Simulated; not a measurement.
# Si (Fd-3m): Te_Si, q = 0, part 2 of 2

One charge state (0) of a substitutional impurity in Si (Fd-3m), run in a cell of 64 host atoms with 1 Si taken out and 1 Te put in.

Plane-wave PAW DFT, PBE; relaxation and single points of a defect supercell.

So far: Starting point; Geometry, PBE.

**3. Single point**

Level of this step: plane-wave PAW DFT, PBE; single point of a neutral defect supercell on the structure relaxed with PBE.

Defect states can disperse in a cell of this size, so the energy is taken again at a 2×2×2 shifted mesh, on the relaxed structure. This run also reports how far each state near the gap is spread.

The sampling is now a 2×2×2 shifted mesh.

q0.point/input.yaml reads:

```yaml
crystal:
  checkpoint: "../q0.relax_smeared.run"
  host: checkpoint
basis:
  ecutwfc: 420
  xc_grid: 2
hamiltonian:
  xc: pbe
kpoints:
  mp_grid: { grid: [2, 2, 2], shift: [0.5, 0.5, 0.5] }
scf:
  occupations: { method: fermi_dirac, width: 0.01 }
  max_iter: 60
output:
  forces: true
  eigenvalues: true
  charged_corrections:
    epsilon: 12.98
    static_epsilon: 12.98
    defect_position: [0.5, 0.5, 0.5]
  eigenstates: { localisation: true }
  populations: true
  band_densities: [{ bands: [v1, v1] }, { bands: [c1, c1] }]
  write_density: true
  write_potential: true
  volumetric_format: npy
  elf: true
checkpoint:
  read: "../q0.relax_smeared.run"
  write: "../q0.point.run"
  compress: false
  write_wavefunctions: false
  write_every: 100000
```

Command:

```bash
$ dft run input.yaml --threads 4 --pin off --max-ram 9420MiB --backend cpu --events-out ev --progress --plain --runs-dir out
```

Numbers of over 12 decimals in the logs are rounded to 6 here.

Log:

```text
[...]
crystal.checkpoint: the structure is that of <dir>, a `relax` run, at its step 6: its result, under pbe at a charge of 0 e; 64 atoms read, 0 with a starting moment; crystal.structure_sha256 for this input is
[...]
Crystal: 64 atoms, lattice volume = 1309.184 Å³
Basis set: ecut = 420 eV, 25677 PW (Γ), exchange–correlation on 150×150×150 points (8 copies of the dense FFT grid, shifted against one another)
Bands: 198, of which v1, the nominal top of the filled ones, is band 134 counted from 1 (133 counted from 0)
Symmetry: 1 space group operations
[...]
k-points: 4 of 8 (time reversal used)
[...]
SCF iter   7: F=-47034.025307 eV  HF=-47034.025307 eV  |F-HF|=2.32e-8  |Δ(HF+E_count)|=   6.05e-7  Δρ=1.78e-6  dr2=7.72e-8  ethr=3.73e-11  ⟨swp⟩=22.0  Hψ=7791  notcnv=0
SCF 1 converged in 7 iterations: F = -47034.025307 eV  dr2 = 7.72e-8
[...]
SCF converged after 7 iterations
Free energy (F): -47034.025307 eV
[...]
Internal energy: -47034.025307 eV  (E = F + TS)
E sigma→0 (E₀):  -47034.025307 eV
Fermi energy:    6.907200 eV
[...]
--- Forces (eV/Å), atoms counted from 1 ---
  atom   1  Si     0.00196313    -0.00036823    -0.00030034
  atom   2  Si     0.05248001    -0.01298987    -0.01345847
  [... 13 atoms left out ...]
  atom  16  Si     0.16130633     0.16243055    -0.16091802
  [... 6 atoms left out ...]
  atom  23  Si     0.15925746    -0.16255439     0.16169412
  [... 3 atoms left out ...]
  atom  27  Si    -0.02458186     0.09276127     0.02420306
  [... 10 atoms left out ...]
  atom  38  Si    -0.16128659     0.15797577     0.15985905
  [... 3 atoms left out ...]
  atom  42  Si     0.09278476    -0.02444714     0.02478145
  [... 14 atoms left out ...]
  atom  57  Te     0.00271427    -0.00027038     0.00103518
  atom  58  Si    -0.08879244     0.02545100     0.02507861
  atom  59  Si     0.02504117    -0.09141780     0.02513732
  atom  60  Si     0.02411213     0.02440052    -0.09065147
  atom  61  Si    -0.16324371    -0.15988025    -0.16066586
  [... 3 atoms left out ...]
  max |Σ_I F_I| component: 8.97e-7 eV/Å
--- Band table (eV) ---
[...]
[... further k-points left out ...]
--- Löwdin populations: 64 sites ---
  site symbol       q [e]
     0     Si      3.9770
     1     Si      3.9572
  [... 13 atoms left out ...]
    15     Si      3.9690
  [... 6 atoms left out ...]
    22     Si      3.9691
  [... 3 atoms left out ...]
    26     Si      3.9570
  [... 10 atoms left out ...]
    37     Si      3.9689
  [... 3 atoms left out ...]
    41     Si      3.9570
  [... 14 atoms left out ...]
    56     Te     15.7026
    57     Si      3.9570
    58     Si      3.9570
    59     Si      3.9570
    60     Si      3.9690
  [... 3 atoms left out ...]
  spilling = 0.009636 (of n_electrons = 268.000000)
--- Band densities, each state counted as filled ---
  window                                       electrons  max residual (eV)  cut levels
  bands: [v1, v1]                               2.000000             1.2e-9           0
  bands: [c1, c1]                               2.000000             2.7e-4           4
```

The job ended after 75 s (4 threads of Arm Neoverse V2, shared host; peak memory 4.8 GiB).

Under PBE at a 2×2×2 shifted mesh the largest force component on this structure is 0.16 eV/Å, so it isn't at rest in these settings.

States next to the filling edge at the first k-point, on the run's own zero (eigenstates.tsv). The participation number counts the atoms that a state is spread over, of 64; bands count from 0.

| spin | band | energy (eV) | occupation | participation | largest share on | share |
| --- | --- | --- | --- | --- | --- | --- |
| both | 128 | 5.364 | 2.00 | 53.6 | Si1 | 0.04 |
| both | 129 | 5.364 | 2.00 | 53.6 | Si1 | 0.04 |
| both | 130 | 5.390 | 2.00 | 53.1 | Si17 | 0.03 |
| both | 131 | 5.833 | 2.00 | 63.1 | Si17 | 0.02 |
| both | 132 | 5.834 | 2.00 | 63.1 | Si33 | 0.02 |
| both | 133 | 6.723 | 2.00 | 34.2 | Si16 | 0.07 |
| both | 134 | 7.098 | 0.00 | 63.1 | Si38 | 0.02 |
| both | 135 | 7.099 | 0.00 | 63.1 | Si23 | 0.02 |
| both | 136 | 7.335 | 0.00 | 50.4 | Si61 | 0.06 |
| both | 137 | 7.439 | 0.00 | 57.5 | Si16 | 0.04 |
| both | 138 | 7.439 | 0.00 | 57.5 | Si23 | 0.04 |

Under PBE at the first k-point of a 2×2×2 shifted mesh, the highest filled state is spread over 34 of 64 atoms, and the lowest empty one, 0.38 eV above it, is spread over 63 of 64 atoms.

Löwdin populations of the atoms near the centre, and their excess over far atoms of the same element, which can also hold differences between inequivalent host sites (the log counts sites from 0):

| atom | distance from the centre (Å) | electrons | excess |
| --- | --- | --- | --- |
| Te57 | 0.01 | 15.703 | - |
| Si61 | 2.71 | 3.969 | 0.005 |
| Si38 | 2.72 | 3.969 | 0.005 |
| Si16 | 2.72 | 3.969 | 0.005 |
| Si23 | 2.72 | 3.969 | 0.006 |
| Si58 | 3.91 | 3.957 | -0.007 |
| Si59 | 3.91 | 3.957 | -0.007 |
| Si60 | 3.91 | 3.957 | -0.007 |

Smooth density of the highest filled band in the ac plane at fractional y = 0.500, through the centre, with atoms of Si and Te within 0.45 Å of it.

Ten even steps from '_' (-0.79 × 1e-2 Å⁻³) to '@' (1.38 × 1e-2 Å⁻³), each cell a mean:
```
==++++==------------------============----------------====++++
++++============----------==========------------============++
==================--------------------------==================
----====++++++========------------------==========++++======--
----======++++==========--------------==========++++++======--
----============--============================--==========----
------==============++====================++============------
--------==========++++++++==========++++++++++========--------
----------========++++++++============++++++========----------
--------------======++======++****++====++++======------------
======--------============##@@@@@@@@++==========----------====
--====--------==========++@@**__::@@##==========--------======
======--------==========++@@%%--++@@##==========--------======
======--------============**%%@@@@##++==========----------====
--------------====++++++======++======++++++======------------
----------========++++++++============++++++++========--------
--------==========++++++++============++++++++==========------
------========--==============================--==========----
----======++================--------==============++========--
----====++++++==========----------------========++++++======--
----======++==========--------------------========++++======--
==================------------==--------------================
++++==========------------==========------------==========++++
==++++==------------------====--======----------------====++==
```
Columns run along a (10.9 Å), rows up along c (10.9 Å). Atoms in or near the plane, at fractional coordinates: Si at (0.00, 0.00), Si at (0.25, 0.25), Si at (0.00, 0.50), Si at (0.25, 0.75), Si at (0.50, 0.00), Si at (0.75, 0.25), Te at (0.50, 0.50), Si at (0.75, 0.75).

Smooth density of the lowest empty band in the ac plane at fractional y = 0.500, through the centre, with atoms of Si and Te within 0.45 Å of it.

Ten steps, logarithmic in the rise over the least value, from '0' (0.31 × 1e-3 Å⁻³) to '9' (2.34 × 1e-3 Å⁻³), each cell a mean:
```
4678999999998875578999999998874
7778899999999888888999999998877
8888888998999988899998899888888
9988889998889999999888999988899
9998999999888999999888999998999
9999999779988899988889868999999
9999999889988888888889988998999
9999888999888888888889999888999
9999888888888888888888888889999
8889999888888888888888888999888
7788999988888877778888889999887
3688999988888789978888889999874
5688999988888779878888889999876
8888999888888877788888889999888
9999988888888888888888888899999
9999888898888888888888998888999
9999889999988888888889999988999
9999999779988888888899878999999
9999999889988999998889889999999
9998899999889999999888999998999
9888889998889999999988999888889
8888889999999888888999999988888
6678899999998877788999999998876
0578999999999863478999999998873
```
Columns run along a (10.9 Å), rows up along c (10.9 Å). Atoms in or near the plane, at fractional coordinates: Si at (0.00, 0.00), Si at (0.25, 0.25), Si at (0.00, 0.50), Si at (0.25, 0.75), Si at (0.50, 0.00), Si at (0.75, 0.25), Te at (0.50, 0.50), Si at (0.75, 0.75).

Valence density in the ac plane at fractional y = 0.500, through the centre, with atoms of Si and Te within 0.45 Å of it. It is the smooth field of the valence electrons, not physical close to the nuclei.

Ten steps, logarithmic in the rise over the least value, from '_' (0 e/Å³) to '@' (13 e/Å³), each cell a mean:
```
..::::::..____________..::::::..::::::..______________..::::::
::::::....____________....::::::::::::....__________....::::::
..............................................................
____......::::::::::::......______........::::::::::::......__
______....::::::::::::....____________..::::::::::::::..______
______....::::....::::....____________..::::::....::::..______
______....::::..::::::..______________..::::::..::::::..______
______....::::::::::::..______________....::::::::::::....____
..............................................................
::::::......__________....::::----::......________........::::
::::::::..____________..::--**####==--..______________..::::::
..::::::..____________..::++%%@@@@##--::______________..::::..
..::::::..____________..::==##@@%%**--::______________..::::::
::::::....____________..::--==++++--::..____________....::::::
............................::::::::..........................
____......::::::::::......____________......::::::::........__
______....::::::::::::..______________....::::::::::::..______
______....::::....::::..______________..::::::....::::..______
______..::::::....::::....____________..::::::..::::::..______
______....::::::::::::....____________..::::::::::::::....____
............::::..............................::::............
::::::........______......::::::::::........______........::::
::::::::..____________..::::::::::::::....__________....::::::
..::::::..____________..::::::....::::..______________..::::..
```
Columns run along a (10.9 Å), rows up along c (10.9 Å). Atoms in or near the plane, at fractional coordinates: Si at (0.00, 0.00), Si at (0.25, 0.25), Si at (0.00, 0.50), Si at (0.25, 0.75), Si at (0.50, 0.00), Si at (0.75, 0.25), Te at (0.50, 0.50), Si at (0.75, 0.75).

**4. Summary of results**

```
charge                                                                 : 0
total moment                                                           : none, the run has no spin polarisation
energy gained in the first finished relaxation of this state as set up : 3.17 eV, from the randomly displaced start
largest displacement from the ideal sites                              : 0.35 Å
neighbours of Te57                                                     : Si 2.72, Si 2.72, Si 2.72, Si 2.72, Si 3.92, Si 3.92, Si 3.92, Si 3.92, Si 3.92, Si 3.92, Si 3.92, Si 3.92, Si 3.92, Si 3.92 Å
move of Te57 off its site                                              : 0.00 Å
highest filled state at the first k-point                              : spread over 34 of 64 atoms
lowest empty state at the first k-point                                : 0.38 eV above it, spread over 63 of 64 atoms
```

At charge 0 the cell relaxes by 3.17 eV from its start (a figure that depends in part on that start) in its first finished relaxation; after the last one (PBE) atoms stand up to 0.35 Å from the ideal sites; at the first k-point the highest filled state is spread over 34 of 64 atoms and the lowest empty one lies 0.38 eV above it. place-levels (PBE) holds charge 0 at 0 μB (lowest) and 2 μB (0.26 eV over the lowest), and puts (+1/0) at 0.49 eV above the valence top, with a gap of 0.61 eV. The energy fell by 3.170 eV from the randomly displaced start; against the sites as typed, Si23 ends farthest off, by 0.35 Å, once the mean shift is taken out. Limits: PBE makes the gap too small and tends to spread out bound carriers; spin–orbit coupling, which can matter with heavy atoms, is left out; force components of up to 0.16 eV/Å remain in a run at the final settings.

[Logs are printed without paths, hosts, clocks, repeated set-up lines and the standing remarks that a program may print on its own settings, such as how far it seeks lower states.]

[Hosts, paths, dates, database ids (printed as entryN), source tags and the programs' standing remarks are cut or masked in the printed files.]

[A defect's name tells the site on which it was built; relaxed atoms can leave that site.]

[For some hosts the program warned that the k-mesh of the response run may be too coarse for force constants and the static dielectric constant; such warnings are not shown here.]
